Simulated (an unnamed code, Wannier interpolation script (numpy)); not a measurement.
# TlPb: Hall response under strain

Aim: follow the Hall conductivities of TlPb as the cell is strained.

Calculated with the unnamed code; PBE, plane waves, spinors with spin–orbit coupling; Wannier interpolation.

### 1. Set-up

Symmetry: R-3m, No. 166, trigonal system. The conventional cell has a = 3.486 Å, b = 3.486 Å, c = 17.440 Å, α = 90.00°, β = 90.00°, γ = 120.00°. Nearest to Tl lie 6 Tl at 3.49 Å and 6 Pb at 3.54 Å. Pb has 6 Pb at 3.49 Å and 6 Tl at 3.54 Å nearest. Farther neighbours are not listed.

The cell is taken from the Materials Project. The cell comes from a database of computed structures and need not be a phase that has been made.

### 2. The state with spin–orbit coupling, the unnamed code

A spin Hall current needs spin–orbit coupling here, so the states are spinors from the start. The run fixes the density and the energy scale for the windows of the Wannier step. A path through the zone is solved too, as a test for the model.

input.yaml reads:

```yaml
crystal:
  lattice:
    - [1.7431759004, 1.0064230754, 5.8132186516]
    - [-1.7431759004, 1.0064230754, 5.8132186516]
    - [0.0, -2.0128461507, 5.8132186516]
  atoms:
    - { symbol: Tl, position: [0.5, 0.5, 0.5] }
    - { symbol: Pb, position: [0.0, 0.0, 0.0] }
kpoints:
  mp_grid: { grid: [7, 7, 7] }
  band_path:
    path:
      - [0.0, 0.0, 0.0]
      - [0.5, 0.5, 0.5]
      - [0.8133514419, 0.1866485581, 0.5]
      - [0.5, -0.1866485581, 0.1866485581]
      - [0.5, 0.0, 0.0]
      - [0.0, 0.0, 0.0]
    npoints: 15
scf:
  occupations: { method: fermi_dirac, width: 0.05 }
  n_extra_bands: 11
  max_iter: 120
hamiltonian:
  xc: pbe
magnetization:
  noncollinear: true
  spin_orbit: true
output:
  write_bands: true
  eigenvalues: true
checkpoint:
  write: ck
```

Launch:

```sh
$ dft run input.yaml --threads 4 --pin off --max-ram 9216MiB --backend cpu --events-out ev --progress --plain --runs-dir out
```

Numbers of over 12 decimals in the logs are rounded to 6 here.

Log:

```text
[...]
k-point 0: bands = [... 23 lower, 3.5847, 6.5378, 6.5378, 15.1754, 15.1754, 17.0487, 17.0487, 17.3885, ... 7 higher]
  k-point 1: bands = [... 23 lower, 3.7884, 7.0504, 7.0504, 13.4038, 13.4038, 15.4968, 15.4968, 16.0572, ... 7 higher]
  k-point 2: bands = [... 23 lower, 4.4364, 8.3869, 8.3869, 10.1378, 10.1378, 12.4814, 12.4814, 14.5280, ... 7 higher]
  k-point 43: bands = [... 23 lower, 2.0104, 11.1423, 11.1423, 12.0573, 12.0573, 13.8364, 13.8364, 15.5274, ... 7 higher]
[key lines of the parts left out:]
SCF converged after 8 iterations
Magnetization: |M| = 0.0000 μB,  M = (+0.0000, +0.0000, +0.0000) μB
Free energy (F): -23425.113143 eV
Fermi energy:    10.034141 eV
```

The job ended after 5.2 s (4 threads of AMD EPYC 9R14 (Zen 4), shared host; peak memory 0.67 GiB).

Read from the output:

* Fermi energy: 10.03 eV

The run, held to time reversal, converged; its Fermi energy lies at 10.03 eV on this program's zero.

### 3. Overlaps and projections

The dense sums are done on a tight-binding model made from this coarse mesh. The frozen window covers the Fermi energy, where the model has to be best; the outer window reaches high to give the trial orbitals states to project on.

Trial orbitals: Tl 6s, Tl 6p, Tl 5d, Pb 6s, Pb 6p and Pb 5d (36 spinor functions). The windows are counted from the Fermi energy of the run before: outer to 14.9 eV above it, frozen to 3.0 eV.

input.yaml, the sections that differ from step 2:

```yaml
kpoints:
  mp_grid: { grid: [7, 7, 7] }
checkpoint:
  read: ck
output:
  wannier:
    kmesh: [5, 5, 5]
    projections:
      - { species: Tl, l: s, shell: 6 }
      - { species: Tl, l: p, shell: 6 }
      - { species: Tl, l: d, shell: 5 }
      - { species: Pb, l: s, shell: 6 }
      - { species: Pb, l: p, shell: 6 }
      - { species: Pb, l: d, shell: 5 }
    seedname: w
    disentanglement: { window: [-9.27, 24.94], frozen_window: [-9.27, 13.03] }
# crystal, scf, hamiltonian, magnetization: as in step 2
```

Log:

```text
[...]
Crystal: 2 atoms, lattice volume = 61.191 Å³
Basis set: ecut = 420 eV, 1207 PW (Γ), FFT grids on a1−a3, a2−a3, a3
Bands: 38, of which v1, the nominal top of the filled ones, is band 27 counted from 1 (26 counted from 0)
Symmetry: 12 space group operations + 12 with time reversal
[...]
k-points: 44 of 343
[...]
k-point 0: bands = [... 23 lower, 3.5847, 6.5378, 6.5378, 15.1754, 15.1754, 17.0487, 17.0487, 17.3886, ... 7 higher]
  k-point 1: bands = [... 23 lower, 3.7885, 7.0505, 7.0505, 13.4038, 13.4038, 15.4969, 15.4969, 16.0572, ... 7 higher]
  k-point 2: bands = [... 23 lower, 4.4365, 8.3870, 8.3870, 10.1378, 10.1378, 12.4815, 12.4815, 14.5280, ... 7 higher]
  k-point 43: bands = [... 23 lower, 2.0104, 11.1423, 11.1423, 12.0573, 12.0573, 13.8364, 13.8364, 15.5274, ... 7 higher]
[key lines of the parts left out:]
SCF converged after 3 iterations
Magnetization: |M| = 0.0000 μB,  M = (+0.0000, +0.0000, +0.0000) μB
Free energy (F): -23425.113144 eV
Fermi energy:    10.034168 eV
```

The job ended after 9.7 s (4 threads; peak memory 0.88 GiB).

The run wrote the overlaps, projections and energies for the next step.

### 4. Berry-phase sums

Now the model is summed over the zone. Several meshes show the convergence; the finer ones use the symmetry of the state to skip equivalent points.

A script picks the subspace from the projections, lowers the spread by a short descent, and takes spin and orbital operators from the orthonormalised projections. Pairs of states closer than 0.02 eV are damped in the spin and orbital sums (the key broadening serves the optics alone). Meshes are rounded to multiples of the Wannier mesh, and the results are averaged over the point group, which imposes its zeros and equalities. The tops of the windows are set anew from the energies on the Wannier mesh. 

berry.in reads:

```
seed = w
model = projections
fermi_energy = 10.03414
temperature = 100
threads = 4
electrons = 27
meshes = 20 20 20  40 40 40  60 60 60
reduce_mesh = true
outer_window = -9.27 24.86
frozen_window = -9.27 13.03
subspace_iterations = 15
spread_steps = 150
start = atomic
broadening = 0.1
bands_file = bands.tsv
path = 0 0 0  0.5 0.5 0.5  0.81335144 0.18664856 0.5  0.5 -0.18664856 0.18664856  0.5 0 0  0 0 0
check_window = 1.5
```

Launch:

```sh
$ python berry.py berry.in
```

Log:

```text
Wannier interpolation of Berry-phase quantities

 bands 56, functions 36, k-points 125 (5 5 5), neighbours 8
 states in the outer window: 44 to 54; frozen: 26 to 34
 subspace: Omega_I = 37.7486 A^2 after 15 iterations; least singular value of the projections 3.57e-01; spread descent 47 steps; share on the trial orbitals 0.9953
 total spread 54.4474 A^2
   n      centre (A)                     spread (A^2)
   1    0.0000    0.0000    8.7198     1.7160
   2    0.0000    0.0000    8.7198     1.7160
   3    0.0000    0.0000    8.7198     3.2984
   4    0.0000    0.0000    8.7198     3.2984
   5    0.0000    0.0000    8.7198     3.0183
   6    0.0000    0.0000    8.7198     3.0183
[...]
sums are averaged over 24 operations of the point group (12 with time reversal)
 Fermi level of the model for 27 electrons at 100 K: 9.9704 eV (-64 meV from the typed one)

 bands on the path within 1.5 eV of the Fermi level: miss against the run's own, r.m.s. 159.8 meV, largest 259 meV (484 levels)
 model ready after 11 s

 anomalous Hall conductivity at the Fermi level (S/cm)
   mesh            T = 0: yz          zx          xy    |  T: yz          zx          xy       seconds   points summed
   20   20   20          0.0         0.0         0.0  |         0.0         0.0         0.0       4.0      8000
   40   40   40          0.0         0.0         0.0  |         0.0         0.0         0.0       4.1      8125
   60   60   60          0.0         0.0         0.0  |         0.0         0.0         0.0      11.5     23625
 mesh 20 20 20: spin Hall z:xy x:yz y:zx    -145.3    -285.3    -202.7; orbital    1218.7    1677.9    1683.8; Nernst   0.000   0.000   0.000
 mesh 40 40 40: spin Hall z:xy x:yz y:zx    -118.8    -291.5    -203.1; orbital    1228.8    1679.2    1682.2; Nernst   0.000   0.000   0.000
 mesh 60 60 60: spin Hall z:xy x:yz y:zx    -121.1    -297.7    -207.8; orbital    1224.5    1681.8    1684.9; Nernst   0.000   0.000   0.000
 largest part removed by the averaging on the shifted mesh 20 20 20 (noise of model and mesh): ahc 0, shc 9, ohc 12

 at the Fermi level, T = 100 K: states below 27.000, density of states 1.017 /eV a cell
[...]
plasma energies xx yy zz (eV):    7.038    7.038    6.928
[...]
spin Hall conductivity ((hbar/e) S/cm); rows current, columns field
   x       -12.9        0.0        0.0
             0.0       12.9     -297.7
             0.0      207.8        0.0
   y         0.0       12.9      297.7
            12.9        0.0        0.0
          -207.8        0.0        0.0
   z         0.0     -121.1        0.0
           121.1        0.0        0.0
             0.0        0.0        0.0
 orbital (atom-centred) Hall conductivity ((hbar/e) S/cm); rows current, columns field
   x       112.7        0.0        0.0
             0.0     -112.7     1681.8
             0.0    -1684.9        0.0
   y         0.0     -112.7    -1681.8
          -112.7        0.0        0.0
          1684.9        0.0        0.0
   z         0.0     1224.5        0.0
         -1224.5        0.0        0.0
             0.0        0.0        0.0
[...]
done after 31 s
```

It took 31 s on 4 threads; peak memory 0.5 GiB; 96 s of CPU time.

The model misses the run's bands near the Fermi energy by more than 50 meV r.m.s. or 400 meV, so its sums are not taken as properties.

This step gave:

```yaml
least_singular_value_of_the_projections: 0.3570
miss_along_the_path_near_the_fermi_energy_r_m_s: 0.1598 eV
miss_along_the_path_near_the_fermi_energy_largest: 0.2586 eV
```

### 5. The state with spin–orbit coupling, the unnamed code

The cell is changed (volume strain -0.030, counted from the unstrained cell), and the chain is run anew.

The cell differs from the one that the last finished run ended in (a 6.152 → 6.090 Å, b 6.152 → 6.090 Å, c 6.152 → 6.090 Å).

input.yaml, the sections that differ from step 3:

```yaml
crystal:
  lattice:
    - [1.72556686, 0.99625649, 5.75449526]
    - [-1.72556686, 0.99625649, 5.75449526]
    - [0.0, -1.99251298, 5.75449526]
  atoms:
    - { symbol: Tl, position: [0.5, 0.5, 0.5] }
    - { symbol: Pb, position: [0.0, 0.0, 0.0] }
kpoints:
  mp_grid: { grid: [7, 7, 7] }
  band_path:
    path:
      - [0.0, 0.0, 0.0]
      - [0.5, 0.5, 0.5]
      - [0.813351442, 0.186648558, 0.5]
      - [0.5000000002, -0.1866485583, 0.1866485581]
      - [0.5, -2.0e-10, 1.0e-10]
      - [0.0, 0.0, 0.0]
    npoints: 15
output:
  write_bands: true
  eigenvalues: true
checkpoint:
  write: ck
# scf, hamiltonian, magnetization: as in step 3
```

Launch:

```sh
$ dft run input.yaml --threads 4 --pin off --max-ram 9216MiB --backend cpu --events-out ev --progress --plain --runs-dir out
```

Log:

```text
[...]
Crystal: 2 atoms, lattice volume = 59.356 Å³
Basis set: ecut = 420 eV, 1147 PW (Γ), FFT grids on a1−a3, a2−a3, a3
Bands: 38, of which v1, the nominal top of the filled ones, is band 27 counted from 1 (26 counted from 0)
Symmetry: 12 space group operations + 12 with time reversal
[...]
k-points: 44 of 343
[...]
k-point 0: bands = [... 23 lower, 3.9917, 6.8330, 6.8330, 15.8028, 15.8028, 17.6936, 17.6936, 18.0314, ... 7 higher]
  k-point 1: bands = [... 23 lower, 4.1935, 7.3695, 7.3695, 13.9625, 13.9625, 16.1015, 16.1015, 16.6649, ... 7 higher]
  k-point 2: bands = [... 23 lower, 4.8539, 8.7656, 8.7656, 10.5744, 10.5744, 13.0017, 13.0017, 15.0927, ... 7 higher]
  k-point 43: bands = [... 23 lower, 2.2886, 11.6478, 11.6478, 12.5673, 12.5673, 14.3794, 14.3794, 16.1143, ... 7 higher]
[key lines of the parts left out:]
SCF converged after 8 iterations
Magnetization: |M| = 0.0000 μB,  M = (+0.0000, +0.0000, +0.0000) μB
Free energy (F): -23425.094952 eV
Fermi energy:    10.479252 eV
```

The job ended after 5.1 s (4 threads; peak memory 0.66 GiB).

Numbers from this step:

* Fermi energy: 10.48 eV

The run, held to time reversal, converged; its Fermi energy lies at 10.48 eV on this program's zero.

### 6. Overlaps and projections

The Wannier step is made anew for this run.

Trial orbitals: Tl 6s, Tl 6p, Tl 5d, Pb 6s, Pb 6p and Pb 5d (36 spinor functions). The windows are counted from the Fermi energy of the run before: outer to 15.0 eV above it, frozen to 3.0 eV.

input.yaml, the sections that differ from step 5:

```yaml
kpoints:
  mp_grid: { grid: [7, 7, 7] }
checkpoint:
  read: ck
output:
  wannier:
    kmesh: [5, 5, 5]
    projections:
      - { species: Tl, l: s, shell: 6 }
      - { species: Tl, l: p, shell: 6 }
      - { species: Tl, l: d, shell: 5 }
      - { species: Pb, l: s, shell: 6 }
      - { species: Pb, l: p, shell: 6 }
      - { species: Pb, l: d, shell: 5 }
    seedname: w
    disentanglement: { window: [-8.85, 25.44], frozen_window: [-8.85, 13.48] }
# crystal, scf, hamiltonian, magnetization: as in step 5
```

Log:

```text
[...]
Crystal: 2 atoms, lattice volume = 59.356 Å³
Basis set: ecut = 420 eV, 1147 PW (Γ), FFT grids on a1−a3, a2−a3, a3
Bands: 38, of which v1, the nominal top of the filled ones, is band 27 counted from 1 (26 counted from 0)
Symmetry: 12 space group operations + 12 with time reversal
[...]
k-points: 44 of 343
[...]
k-point 0: bands = [... 23 lower, 3.9917, 6.8330, 6.8330, 15.8029, 15.8029, 17.6936, 17.6936, 18.0314, ... 7 higher]
  k-point 1: bands = [... 23 lower, 4.1936, 7.3696, 7.3696, 13.9625, 13.9625, 16.1016, 16.1016, 16.6650, ... 7 higher]
  k-point 2: bands = [... 23 lower, 4.8539, 8.7656, 8.7656, 10.5744, 10.5744, 13.0017, 13.0017, 15.0927, ... 7 higher]
  k-point 43: bands = [... 23 lower, 2.2887, 11.6478, 11.6478, 12.5673, 12.5673, 14.3795, 14.3795, 16.1143, ... 7 higher]
[key lines of the parts left out:]
SCF converged after 3 iterations
Magnetization: |M| = 0.0000 μB,  M = (+0.0000, +0.0000, +0.0000) μB
Free energy (F): -23425.094952 eV
Fermi energy:    10.479277 eV
```

Elapsed: 9.6 s, on 4 threads; peak memory 0.88 GiB; 32 s of CPU time.

The run wrote the overlaps, projections and energies for the next step.

### 7. Berry-phase sums

The script again builds its own model from the overlaps and sums it.

berry.in reads:

```
seed = w
model = projections
fermi_energy = 10.47925
temperature = 100
threads = 4
electrons = 27
meshes = 20 20 20  40 40 40  60 60 60
reduce_mesh = true
outer_window = -8.85 24.77
frozen_window = -8.85 13.48
subspace_iterations = 15
spread_steps = 150
start = atomic
broadening = 0.05
bands_file = bands.tsv
path = 0 0 0  0.5 0.5 0.5  0.81335144 0.18664856 0.5  0.5 -0.18664856 0.18664856  0.5 -2e-10 1e-10  0 0 0
check_window = 1.5
```

Launch:

```sh
$ python berry.py berry.in
```

Log:

```text
Wannier interpolation of Berry-phase quantities

 bands 54, functions 36, k-points 125 (5 5 5), neighbours 8
 states in the outer window: 44 to 52; frozen: 26 to 34
 subspace: Omega_I = 37.7664 A^2 after 15 iterations; least singular value of the projections 3.44e-01; spread descent 58 steps; share on the trial orbitals 0.9956
 total spread 54.4733 A^2
   n      centre (A)                     spread (A^2)
   1    0.0000    0.0000    8.6317     1.7118
   2    0.0000    0.0000    8.6317     1.7118
   3    0.0000    0.0000    8.6317     3.2971
   4    0.0000    0.0000    8.6317     3.2971
   5    0.0000    0.0000    8.6317     3.0273
   6    0.0000    0.0000    8.6317     3.0273
[...]
sums are averaged over 24 operations of the point group (12 with time reversal)
 Fermi level of the model for 27 electrons at 100 K: 10.4089 eV (-70 meV from the typed one)

 bands on the path within 1.5 eV of the Fermi level: miss against the run's own, r.m.s. 164.1 meV, largest 259 meV (450 levels)
 model ready after 13 s

 anomalous Hall conductivity at the Fermi level (S/cm)
   mesh            T = 0: yz          zx          xy    |  T: yz          zx          xy       seconds   points summed
   20   20   20          0.0         0.0         0.0  |         0.0         0.0         0.0       4.0      8000
   40   40   40          0.0         0.0         0.0  |         0.0         0.0         0.0       4.0      8125
   60   60   60          0.0         0.0         0.0  |         0.0         0.0         0.0      10.5     23625
 mesh 20 20 20: spin Hall z:xy x:yz y:zx    -161.3    -253.3    -185.9; orbital    1238.4    1695.6    1721.8; Nernst   0.000   0.000   0.000
 mesh 40 40 40: spin Hall z:xy x:yz y:zx    -142.7    -258.7    -188.5; orbital    1254.1    1702.3    1719.5; Nernst   0.000   0.000   0.000
 mesh 60 60 60: spin Hall z:xy x:yz y:zx    -144.3    -265.0    -192.7; orbital    1252.6    1701.4    1724.2; Nernst   0.000   0.000   0.000
 largest part removed by the averaging on the shifted mesh 20 20 20 (noise of model and mesh): ahc 0, shc 8, ohc 10

 at the Fermi level, T = 100 K: states below 26.998, density of states 0.963 /eV a cell
[...]
plasma energies xx yy zz (eV):    7.097    7.097    6.973
[...]
spin Hall conductivity ((hbar/e) S/cm); rows current, columns field
   x        -4.9        0.0        0.0
             0.0        4.9     -265.0
             0.0      192.7        0.0
   y         0.0        4.9      265.0
             4.9        0.0        0.0
          -192.7        0.0        0.0
   z         0.0     -144.3        0.0
           144.3        0.0        0.0
             0.0        0.0        0.0
 orbital (atom-centred) Hall conductivity ((hbar/e) S/cm); rows current, columns field
   x       109.2        0.0        0.0
             0.0     -109.2     1701.4
             0.0    -1724.2        0.0
   y         0.0     -109.2    -1701.4
          -109.2        0.0        0.0
          1724.2        0.0        0.0
   z         0.0     1252.6        0.0
         -1252.6        0.0        0.0
             0.0        0.0        0.0
[...]
done after 31 s
```

The job ended after 32 s (4 threads; peak memory 0.54 GiB; 94 s of CPU time).

The model misses the run's bands near the Fermi energy by more than 50 meV r.m.s. or 400 meV, so its sums are not taken as properties.

Numbers from this step:

```yaml
least_singular_value_of_the_projections: 0.3437
miss_along_the_path_near_the_fermi_energy_r_m_s: 0.1641 eV
miss_along_the_path_near_the_fermi_energy_largest: 0.2595 eV
```

### 8. The state with spin–orbit coupling, the unnamed code

The cell is changed (axial strain +0.080, counted from the unstrained cell), and the chain is run anew.

The cell differs from the one that the last finished run ended in (a 6.090 → 6.570 Å, b 6.090 → 6.570 Å, c 6.090 → 6.570 Å, α 32.9 → 29.6°, β 32.9 → 29.6°, γ 32.9 → 29.6°).

input.yaml, the sections that differ from step 6:

```yaml
crystal:
  lattice:
    - [1.67737179, 0.96843106, 6.27827614]
    - [-1.67737179, 0.96843106, 6.27827614]
    - [0.0, -1.93686211, 6.27827614]
  atoms:
    - { symbol: Tl, position: [0.5, 0.5, 0.5] }
    - { symbol: Pb, position: [0.0, 0.0, 0.0] }
kpoints:
  mp_grid: { grid: [7, 7, 7] }
  band_path:
    path:
      - [0.0, 0.0, 0.0]
      - [0.5, 0.5, 0.5]
      - [0.8174710634, 0.1825289366, 0.5]
      - [0.4999999997, -0.1825289361, 0.1825289364]
      - [0.5000000002, 6.0e-10, 1.0e-10]
      - [0.0, 0.0, 0.0]
    npoints: 15
output:
  write_bands: true
  eigenvalues: true
checkpoint:
  write: ck
# scf, hamiltonian, magnetization: as in step 6
```

Launch:

```sh
$ dft run input.yaml --threads 4 --pin off --max-ram 9216MiB --backend cpu --events-out ev --progress --plain --runs-dir out
```

Log:

```text
[...]
Crystal: 2 atoms, lattice volume = 61.191 Å³
Basis set: ecut = 420 eV, 1209 PW (Γ), FFT grids on a1−a3, a2−a3, a3
Bands: 38, of which v1, the nominal top of the filled ones, is band 27 counted from 1 (26 counted from 0)
Symmetry: 12 space group operations + 12 with time reversal
[...]
k-points: 44 of 343
[...]
k-point 0: bands = [... 23 lower, 2.7115, 6.3321, 6.3321, 15.2174, 15.2174, 16.8816, 16.8816, 18.7198, ... 7 higher]
  k-point 1: bands = [... 23 lower, 2.9896, 6.8480, 6.8480, 14.1309, 14.1309, 15.5276, 15.5276, 17.0250, ... 7 higher]
  k-point 2: bands = [... 23 lower, 3.9140, 8.2395, 8.2395, 10.4599, 10.4599, 12.7198, 12.7198, 15.0896, ... 7 higher]
  k-point 43: bands = [... 23 lower, 1.8379, 10.1500, 10.1500, 11.0440, 11.0440, 14.4376, 14.4376, 16.4447, ... 7 higher]
[key lines of the parts left out:]
SCF converged after 8 iterations
Magnetization: |M| = 0.0000 μB,  M = (+0.0000, +0.0000, +0.0000) μB
Free energy (F): -23425.046150 eV
Fermi energy:    10.057148 eV
```

It took 5.3 s on 4 threads; peak memory 0.67 GiB.

Read from the output:

* Fermi energy: 10.06 eV

The run, held to time reversal, converged; its Fermi energy lies at 10.06 eV on this program's zero.

[end of part 1 of 2]

[Logs and program files are shortened in this print: banners, set-up blocks, solver, clock and traceback lines can be left out without a mark of their own.]

[Logs are printed without paths, hosts, clocks, repeated set-up lines and the standing remarks that a program may print on its own settings, such as how far it seeks lower states.]

[Hosts, paths, dates, database ids (printed as entryN), source tags and the programs' standing remarks are cut or masked in the printed files.]

[Where a cell is said to come from a database of computed structures, the database is the Materials Project.]

[Lattice constants of own cells that a recipe calls measured were typed without a cited source.]
